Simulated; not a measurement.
# From LDA to G0W0: SiO2 (Ima2)

Aim: the quasiparticle gap of SiO2 (Ima2), starting from LDA.

Calculated with an electronic-structure code; LDA, then G0W0 on it, plane waves, PAW.

## Step 1: The structure

The structure is orthorhombic, space group Ima2 (No. 46). The conventional cell has a = 10.217 Å, b = 7.958 Å, c = 4.957 Å, α = 90.00°, β = 90.00°, γ = 90.00°. Si has 4 O at 1.61 to 1.62 Å nearest. Nearest to O lie 2 Si at 1.62 Å. Nearest to O lie 2 Si at 1.61 Å. Farther neighbours and most contacts between anions are not listed.

The cell and positions come from the Crystallography Open Database and are kept as given unless a step says otherwise.

The logs state that the PAW files were generated under PBE.

## Step 2: Bands along the symmetry lines

Levels along a band path and on the mesh show where this functional puts the band edges.

This step: DFT, LDA, plane waves, PAW; PAW set soft_1.

File input.yaml:

```yaml
crystal:
  lattice:
    - [-5.1085, 3.97895, 2.47825]
    - [5.1085, -3.97895, 2.47825]
    - [5.1085, 3.97895, -2.47825]
  atoms:
    - { symbol: Si, position: [0.8566, 0.60183, 0.45843] }
    - { symbol: Si, position: [0.1434, 0.39817, 0.54157] }
    - { symbol: Si, position: [0.8566, 0.89817, 0.75477] }
    - { symbol: Si, position: [0.1434, 0.10183, 0.24523] }
    - { symbol: O, position: [0.87536, 0.7641, 0.26992] }
    - { symbol: O, position: [0.49418, 0.60544, 0.73008] }
    - { symbol: O, position: [0.87536, 0.10544, 0.61126] }
    - { symbol: O, position: [0.49418, 0.2641, 0.38874] }
    - { symbol: O, position: [0.9661, 0.79157, 0.67453] }
    - { symbol: O, position: [0.11704, 0.29157, 0.32547] }
    - { symbol: O, position: [0.09431, 0.59431, 0.5] }
    - { symbol: O, position: [0.09431, 0.09431, 0.0] }
kpoints:
  mp_grid: { grid: [6, 6, 6] }
  band_path:
    path:
      - [[0.0, 0.0, 0.0], [0.5, -0.5, -0.5], [0.59833332, -0.59833332, -0.40166668]]
      - [[0.40166668, -0.40166668, 0.40166668], [0.0, 0.0, 0.0], [-0.30883604, -0.30883604, 0.30883604]]
      - [[0.30883604, -0.69116396, -0.30883604], [0.5, -0.5, -0.5]]
      - [[0.0, 0.0, 0.0], [0.0, -0.5, 0.0], [0.25, -0.75, 0.25], [0.0, -0.5, 0.5], [0.0, 0.0, 0.0], [0.5, -0.5, 0.0], [0.25, -0.75, 0.25]]
    npoints: 10
hamiltonian:
  xc: lda
  pseudopotentials: { kind: paw, paw: { folder: soft_1 }, xc_functional: pbe }
scf:
  occupations: { method: fermi_dirac, width: 0.02 }
  n_extra_bands: 8
output:
  eigenvalues: true
  forces: true
  stress: true
  write_density: true
  write_potential: true
  elf: true
  volumetric_format: npy
```

On the command line:

```sh
$ dft run input.yaml --threads 3 --pin off --max-ram 92160MiB --backend cuda --events-out ev --progress --plain --runs-dir out --devices 1 --max-vram 13GiB
```

Numbers of over 12 decimals in the logs are rounded to 6 here.

The log of the run:

```text
scf.n_extra_bands = 8 over 32 filled bands (N_el = 64.0): the run solves 40 bands
GPUs: using 1 of 1 available (devices: 1).
Engine: dft, x86_64-unknown-linux-gnu
Pseudopotentials: kind: paw
Pseudopotential: Si, paw, valence charge 4, recommended cutoff 420 eV (normal), soft_1/Si.paw
Pseudopotential: O, paw, valence charge 6, recommended cutoff 420 eV (normal), soft_1/O.paw
Functional definition: SPW92
  exchange = slater_x
  correlation = pw_c
device memory: the entry about to start is reckoned to put 4.8 GiB on a device that reports 41.2 GiB free (of which the cap on the GPU budget leaves the run 13.0 GiB)
GPU FFT provider: cuFFT
GPU libraries: cuBLAS 13.8.2, cuFFT 12.4.0, cuSOLVER 12.3.4
Crystal: 12 atoms, lattice volume = 201.496 Å³
Basis set: ecut = 420 eV, 3965 PW (Γ)
Bands: 40, of which v1, the nominal top of the filled ones, is band 32 counted from 1 (31 counted from 0)
Symmetry: 4 space group operations
Space group: Ima2 (ITA 46), of the structure as read, at distance tolerance 5.9e-5 Å
k-points: 46 of 216 (time reversal used)
Non-local potential: Si, projectors of the file, l = 0: 2, l = 1: 2, l = 2: 1
Non-local potential: O, projectors of the file, l = 0: 2, l = 1: 2, l = 2: 1
PAW form: soft (Blöchl's): semilocal exchange-correlation on the pseudo side does not see the compensation charge
PAW frozen core: Si, regenerated for the run's functional, and the local potential with it (the file was generated under x = pbe(κ = 0.804, μ = 0.219515), c = pbe(β = 0.066725))
PAW frozen core: O, regenerated for the run's functional, and the local potential with it (the file was generated under x = pbe(κ = 0.804, μ = 0.219515), c = pbe(β = 0.066725))
PAW one-centre angular grid: Si, 110 points (default); XC on 64 Gauss nodes
PAW one-centre angular grid: O, 110 points (default); XC on 64 Gauss nodes
Initial density: superposition of atomic densities (chi_scale 0.1, normalization cell, long waves kept (reshape's long-wave potential 0.04 eV rms))
Initial wavefunctions: pseudopotential atomic-orbital guess
GPU buffer pool allocated for 110592 grid points (all kernels)
GPU transforms: local potential and band sums: pruned to the plane-wave sphere, on 48×48×48
Functional: x = slater, c = lda
SCF iter   1: F=—  HF=-6896.837674 eV  |F-HF|=—  |Δ(HF+E_count)|=         —  Δρ=1.08e-1  dr2=2.11e1  ethr=3.10e-3  ⟨swp⟩=8.5  Hψ=10050  notcnv=0
preconditioner: auto → Resta (q_TF=auto, 2.254 Å⁻¹)  ε∞=2.5  [insulator: Δε(μ)=7.283 eV  Ē_g=17.043 eV  σ=0.020 eV  W_gap=1.00  n_scr=44 (ndim 8)  ℏωp=20.9 eV  f_vac=0.247  D(μ)=0.00/eV (n_scr^D=0)  ε∞_Penn≈2.5]
SCF iter   2: F=—  HF=-6890.902711 eV  |F-HF|=—  |Δ(HF+E_count)|=    5.93e0  Δρ=3.88e-2  dr2=1.25e0  ethr=3.10e-3  ⟨swp⟩=4.1  Hψ=5538  notcnv=0  defer=103
SCF iter   3: F=—  HF=-6890.623168 eV  |F-HF|=—  |Δ(HF+E_count)|=   2.80e-1  Δρ=1.73e-2  dr2=3.69e-1  ethr=1.95e-3  ⟨swp⟩=3.2  Hψ=3129  notcnv=0  defer=103
SCF iter   4: F=—  HF=-6890.538425 eV  |F-HF|=—  |Δ(HF+E_count)|=   8.47e-2  Δρ=1.37e-3  dr2=5.33e-3  ethr=5.77e-4  ⟨swp⟩=4.3  Hψ=3729  notcnv=0  defer=103
SCF iter   5: F=—  HF=-6890.542610 eV  |F-HF|=—  |Δ(HF+E_count)|=   4.19e-3  Δρ=1.08e-3  dr2=2.02e-3  ethr=8.33e-6  ⟨swp⟩=3.2  Hψ=3557  notcnv=0  defer=104
SCF iter   6: F=—  HF=-6890.542812 eV  |F-HF|=—  |Δ(HF+E_count)|=   2.02e-4  Δρ=3.79e-4  dr2=3.02e-4  ethr=3.16e-6  ⟨swp⟩=2.2  Hψ=3277  notcnv=0  defer=104
SCF iter   7: F=—  HF=-6890.543100 eV  |F-HF|=—  |Δ(HF+E_count)|=   2.88e-4  Δρ=6.71e-5  dr2=1.82e-5  ethr=4.72e-7  ⟨swp⟩=2.3  Hψ=3007  notcnv=0  defer=104
SCF iter   8: F=—  HF=-6890.543403 eV  |F-HF|=—  |Δ(HF+E_count)|=   3.03e-4  Δρ=2.02e-5  dr2=9.34e-7  ethr=2.85e-8  ⟨swp⟩=2.1  Hψ=2976  notcnv=0  defer=104
SCF iter   9: F=—  HF=-6890.543407 eV  |F-HF|=—  |Δ(HF+E_count)|=   3.08e-6  Δρ=2.05e-5  dr2=6.36e-7  ethr=1.56e-10  ⟨swp⟩=21.7  Hψ=21025  notcnv=0
SCF iter  10: F=-6890.543407 eV  HF=-6890.543407 eV  |F-HF|=3.15e-8  |Δ(HF+E_count)|=   3.54e-8  Δρ=2.01e-6  dr2=9.63e-9  ethr=1.56e-10  ⟨swp⟩=9.9  Hψ=15410  notcnv=0
SCF 1 converged in 10 iterations: F = -6890.543407 eV  dr2 = 9.63e-9
  greatest PAW one-centre occupation: 0.856 electrons in one spin orbital (limit 2), on the O atom at site 7 (counted from 0), in its partial waves of l = 0
device memory: the entry about to start is reckoned to put 3.9 GiB on a device that reports 37.5 GiB free (of which the cap on the GPU budget leaves the run 13.0 GiB)
NSCF: frozen V_eff on 114 k-points
SCF converged after 10 iterations
Free energy (F): -6890.543407 eV
Harris-Foulkes:  -6890.543407 eV  (|F-HF|=3.15e-8)
Internal energy: -6890.543407 eV  (E = F + TS)
E sigma→0 (E₀):  -6890.543407 eV
Fermi energy:    2.435342 eV
--- Per-component energies (eV) ---
  E_band       = -459.171598
  E_kinetic    = 1543.939014
  E_local      = -5680.254018  (includes V_loc(G=0)·N_el)
  E_nonlocal   = 527.872718
  E_hartree    = 2222.405232
  E_xc         = -789.609186
  E_vxc        = -919.859247  (∫ρ·V_xc dr)
  E_paw        = -3163.715791  (= ΣΔE_a)
  E_vpaw       = -375.687015  (= ΣTr[D̂ρ^β])
  E_aug_tail   = 0.006818  (compensation charges beyond the density's cutoff)
  E_ewald      = -1552.300889
  E_core_change = 1.112695  (= ΣΔE_core)
  E_smearing   = -0.000000  (= −TS)
  E_closure    = -0.000000  (closes the sum)
  Σ components = -6890.543407   (vs F -6890.543407, Δ=0.00e0)
--- Forces (eV/Å), atoms counted from 1 ---
  atom   1  Si    -0.13721164     0.09687398    -0.01410207
  atom   2  Si     0.13721164    -0.09687398    -0.01410207
  atom   3  Si     0.13721164     0.09687398    -0.01410207
  atom   4  Si    -0.13721164    -0.09687398    -0.01410207
  atom   5  O      0.03378806     0.21585563     0.22599975
  atom   6  O     -0.03378806    -0.21585563     0.22599975
  atom   7  O     -0.03378806     0.21585563     0.22599975
  atom   8  O      0.03378806    -0.21585563     0.22599975
  atom   9  O      0.00000000    -0.07744397     0.01312299
  atom  10  O      0.00000000     0.07744397     0.01312299
  atom  11  O      0.00000000     0.00000000    -0.43692601
  atom  12  O      0.00000000     0.00000000    -0.43692601
  max |Σ_I F_I| component: 1.53e-5 eV/Å
--- Stress (GPa, compression-positive) ---
       -2.148060       0.000000       0.000000
        0.000000      -1.628555       0.000000
        0.000000       0.000000      -2.763780
  P = ⅓ Tr σ = -2.1801 GPa (-21.801 kbar)
--- Band table (eV; the first three rows and the last of 46) ---
  k-point 0: bands = [... 28 lower, -1.2637, -1.1095, -0.8447, -0.6832, 5.2285, 8.6747, 8.6932, 8.7502, ... 4 higher]
  k-point 1: bands = [... 28 lower, -1.2838, -1.0652, -0.8357, -0.6516, 5.3989, 8.1898, 8.7117, 8.7173, ... 4 higher]
  k-point 2: bands = [... 28 lower, -1.2336, -1.0426, -0.7749, -0.6030, 5.8522, 7.4440, 8.6156, 8.7068, ... 4 higher]
  k-point 45: bands = [... 28 lower, -1.3955, -0.9810, -0.5105, -0.4875, 7.0862, 7.1689, 7.8615, 8.0395, ... 4 higher]
```

Run time: 18 s. Hardware: 1 × NVIDIA H100 80GB HBM3 (shared by 6 runs) with 3 threads of AMD EPYC 7R13 (Zen 3), shared host; peak memory 1.1 GiB.

This step gave:

| Property | Result |
| --- | --- |
| pressure | -2.180 GPa |
| filled bands | 32 |
| gap | 5.628 eV |
| valence top at | S |
| conduction bottom at | Γ |
| least direct gap | 5.912 eV |

Over mesh and path the gap is 5.628 eV, from k = (0.000, -0.500, 0.500) to k = Γ. The least direct gap found is 5.912 eV, at k = Γ.

The electronic bands at the labelled points (eV, zero at the top of the highest nominally filled band):

| point | band 29 | band 30 | band 31 | band 32 | band 33 | band 34 | band 35 | band 36 |
| --- | --- | --- | --- | --- | --- | --- | --- | --- |
| Γ | -0.86 | -0.71 | -0.45 | -0.28 | 5.63 | 9.07 | 9.09 | 9.15 |
| halfway | -0.96 | -0.62 | -0.24 | -0.19 | 6.20 | 8.49 | 8.76 | 9.09 |
| X | -1.00 | -0.58 | -0.11 | -0.09 | 7.49 | 7.57 | 8.26 | 8.44 |
| halfway | -0.96 | -0.59 | -0.14 | -0.08 | 7.51 | 7.55 | 8.06 | 8.65 |
| U2 | -0.89 | -0.61 | -0.19 | -0.08 | 7.43 | 7.59 | 7.89 | 8.89 |
| jump to Y0 | -0.89 | -0.61 | -0.19 | -0.08 | 7.43 | 7.59 | 7.89 | 8.89 |
| halfway | -0.80 | -0.58 | -0.52 | -0.19 | 6.21 | 8.33 | 8.34 | 9.05 |
| Γ | -0.86 | -0.71 | -0.45 | -0.28 | 5.63 | 9.07 | 9.09 | 9.15 |
| halfway | -0.85 | -0.73 | -0.53 | -0.15 | 6.53 | 8.92 | 8.94 | 8.97 |
| Λ0 | -0.94 | -0.89 | -0.24 | -0.06 | 8.16 | 8.28 | 8.36 | 8.74 |
| jump to G2 | -0.94 | -0.89 | -0.24 | -0.06 | 8.16 | 8.28 | 8.36 | 8.74 |
| halfway | -0.98 | -0.72 | -0.14 | -0.07 | 7.75 | 7.77 | 8.38 | 8.39 |
| X | -1.00 | -0.58 | -0.11 | -0.09 | 7.49 | 7.57 | 8.26 | 8.44 |
| jump to Γ | -0.86 | -0.71 | -0.45 | -0.28 | 5.63 | 9.07 | 9.09 | 9.15 |
| halfway | -0.89 | -0.77 | -0.41 | -0.17 | 6.38 | 8.82 | 8.91 | 9.12 |
| R | -0.90 | -0.90 | -0.17 | -0.17 | 7.98 | 7.98 | 8.86 | 8.86 |
| halfway | -0.91 | -0.91 | -0.17 | -0.17 | 8.09 | 8.09 | 8.80 | 8.80 |
| W | -0.91 | -0.91 | -0.17 | -0.17 | 8.26 | 8.26 | 8.67 | 8.67 |
| halfway | -0.94 | -0.84 | -0.35 | -0.04 | 7.98 | 8.52 | 8.59 | 8.78 |
| S | -0.93 | -0.78 | -0.47 | 0.00 | 7.87 | 8.50 | 8.70 | 8.80 |
| halfway | -0.88 | -0.68 | -0.57 | -0.14 | 6.44 | 8.65 | 8.84 | 9.00 |
| Γ | -0.86 | -0.71 | -0.45 | -0.28 | 5.63 | 9.07 | 9.09 | 9.15 |
| halfway | -0.88 | -0.64 | -0.41 | -0.23 | 6.00 | 8.22 | 9.06 | 9.12 |
| T | -0.72 | -0.71 | -0.32 | -0.19 | 6.69 | 7.31 | 8.99 | 9.09 |
| halfway | -0.90 | -0.81 | -0.26 | -0.16 | 7.22 | 7.62 | 8.91 | 9.10 |
| W | -0.91 | -0.91 | -0.17 | -0.17 | 8.26 | 8.26 | 8.67 | 8.67 |

ELF in the ab plane of the conventional cell at fractional z = 0.000, with atoms of Si within 0.2 Å of it. It is the smooth field of the valence electrons, not physical close to the nuclei.

Values, 12 rows by 16 columns, each cell a mean:
```
0.80 0.49 0.46 0.75 0.71 0.60 0.36 0.78 0.77 0.48 0.13 0.53 0.62 0.19 0.34 0.74
0.37 0.23 0.42 0.76 0.75 0.55 0.23 0.32 0.39 0.19 0.02 0.10 0.14 0.02 0.13 0.36
0.22 0.31 0.24 0.34 0.37 0.24 0.30 0.26 0.10 0.02 0.00 0.00 0.00 0.00 0.01 0.07
0.41 0.57 0.37 0.07 0.05 0.27 0.56 0.48 0.17 0.02 0.00 0.00 0.00 0.00 0.01 0.11
0.33 0.50 0.30 0.04 0.02 0.22 0.48 0.40 0.10 0.01 0.00 0.00 0.00 0.00 0.00 0.07
0.04 0.10 0.06 0.01 0.00 0.04 0.10 0.05 0.01 0.01 0.01 0.00 0.00 0.00 0.01 0.01
0.02 0.00 0.00 0.00 0.00 0.00 0.00 0.01 0.08 0.19 0.11 0.01 0.01 0.08 0.19 0.12
0.15 0.01 0.00 0.00 0.00 0.00 0.01 0.09 0.39 0.56 0.35 0.05 0.03 0.26 0.54 0.47
0.15 0.02 0.00 0.00 0.00 0.00 0.01 0.10 0.38 0.54 0.34 0.09 0.08 0.26 0.53 0.45
0.11 0.04 0.01 0.01 0.01 0.00 0.02 0.08 0.18 0.23 0.23 0.48 0.52 0.29 0.22 0.19
0.54 0.28 0.04 0.18 0.24 0.04 0.19 0.50 0.53 0.28 0.46 0.76 0.71 0.61 0.25 0.47
0.78 0.52 0.18 0.64 0.71 0.28 0.37 0.77 0.80 0.55 0.40 0.76 0.77 0.54 0.40 0.80
```
Columns run along a (10.2 Å), rows up along b (8.0 Å), edges of the conventional cell, whose origin can differ from the input's. Atoms in or near the plane, at fractional coordinates: Si at (0.40, 0.86), Si at (0.60, 0.14), Si at (0.10, 0.86), Si at (0.90, 0.14).

Electrostatic potential energy in the ab plane of the conventional cell at fractional z = 0.000, with atoms of Si within 0.2 Å of it. With pseudopotentials it is smooth inside the atoms' cores, unlike the true potential.

Ten even steps from '_' (-36 eV) to '@' (8 eV), each cell a mean:
```
..==++++****::__::****++++==..--%%%%@@@@@@@@@@@@@@@@%%##--
**--____::--______==..____--**##@@@@@@@@@@@@@@@@@@@@@@@@##
**..--++__--::__::--__++--..**%%@@@@@@@@@@@@@@@@@@@@@@@@%%
**..::==__==##**##==__==::..**%%@@@@@@@@@@@@@@@@@@@@@@@@%%
##==..__::**%%%%%%**::__..==##%%@@@@@@@@@@@@@@@@@@@@@@@@%%
%%##****##%%%%@@%%%%##****##%%@@@@@@@@@@@@@@@@@@@@@@@@@@@@
@@%%%%%%%%@@@@@@@@@@%%%%%%%%@@@@@@@@@@@@@@@@@@@@@@@@@@@@@@
@@@@@@@@@@@@@@@@@@@@@@@@@@@@@@@@@@@@@@@@@@@@@@@@@@@@@@@@@@
@@@@@@@@@@@@@@@@@@@@@@@@@@@@@@@@@@@@@@@@@@@@@@@@@@@@@@@@@@
@@@@@@@@@@@@@@@@@@@@@@@@@@@@@@@@@@@@@@@@@@@@@@@@@@@@@@@@@@
@@@@@@@@@@@@@@@@@@@@@@@@@@@@@@@@@@@@@@@@@@@@@@@@@@@@@@@@@@
@@@@@@@@@@@@@@@@@@@@@@@@@@@@@@@@@@@@@@@@@@@@@@@@@@@@@@@@@@
@@@@@@@@@@@@@@@@@@@@@@@@@@@@@@@@@@@@@@@@@@@@@@@@@@@@@@@@@@
@@@@@@@@@@@@@@@@@@@@@@@@@@@@@@@@@@@@@@@@@@@@@@@@@@@@@@@@@@
@@@@@@@@@@@@@@@@@@@@@@@@@@@@@@@@@@%%@@@@@@@@@@@@@@@@%%@@@@
@@@@@@@@@@@@@@@@@@@@@@@@@@@@@@%%%%##%%%%@@@@@@@@%%####%%%%
%%@@@@@@@@@@@@@@@@@@@@@@@@@@%%##++--==**%%@@@@%%**----++##
%%@@@@@@@@@@@@@@@@@@@@@@@@@@%%==__..__::##%%%%##::__..__==
##@@@@@@@@@@@@@@@@@@@@@@@@@@##--..**--..++====++..--**..--
##@@@@@@@@@@@@@@@@@@@@@@@@@@##==__::..::::____::::..::__==
==##@@@@@@@@@@@@@@@@@@@@@@##====--..::++::____::++::..--==
__==%%%%%%@@%%##%%@@%%%%%%==__..**####%%**----**%%####**..
```
Columns run along a (10.2 Å; values clipped at the 3rd and 97th percentile), rows up along b (8.0 Å), edges of the conventional cell, whose origin can differ from the input's. Atoms in or near the plane, at fractional coordinates: Si at (0.40, 0.86), Si at (0.60, 0.14), Si at (0.10, 0.86), Si at (0.90, 0.14).

(Part 1 of 2 ends here.)

[Paths, hosts, dates, memory and timing lines, banners, echoed tables and standing remarks are left out of the program output.]

[Logs are printed without paths, hosts, clocks, repeated set-up lines and the standing remarks that a program may print on its own settings, such as how far it seeks lower states.]

[Runs of the session that timed out or met a known fault of the program may be left out.]

[Cells called generated may have been cut or substituted from an entry of the Crystallography Open Database or the Materials Project.]

[Hosts, paths, dates, database ids (printed as entryN), source tags and the programs' standing remarks are cut or masked in the printed files.]

[Where an RPA ε∞ is given, it is that of the G0W0 mesh and is not shown converged in it. Names of k-points follow the symmetry that the program found, which can be lower than the space group named. Band edges on a path are those of the sampled points; other points can move an edge, and change direct to indirect where valleys lie close.]

[Hybrid gaps are those of their k-mesh and are not shown converged in it.]
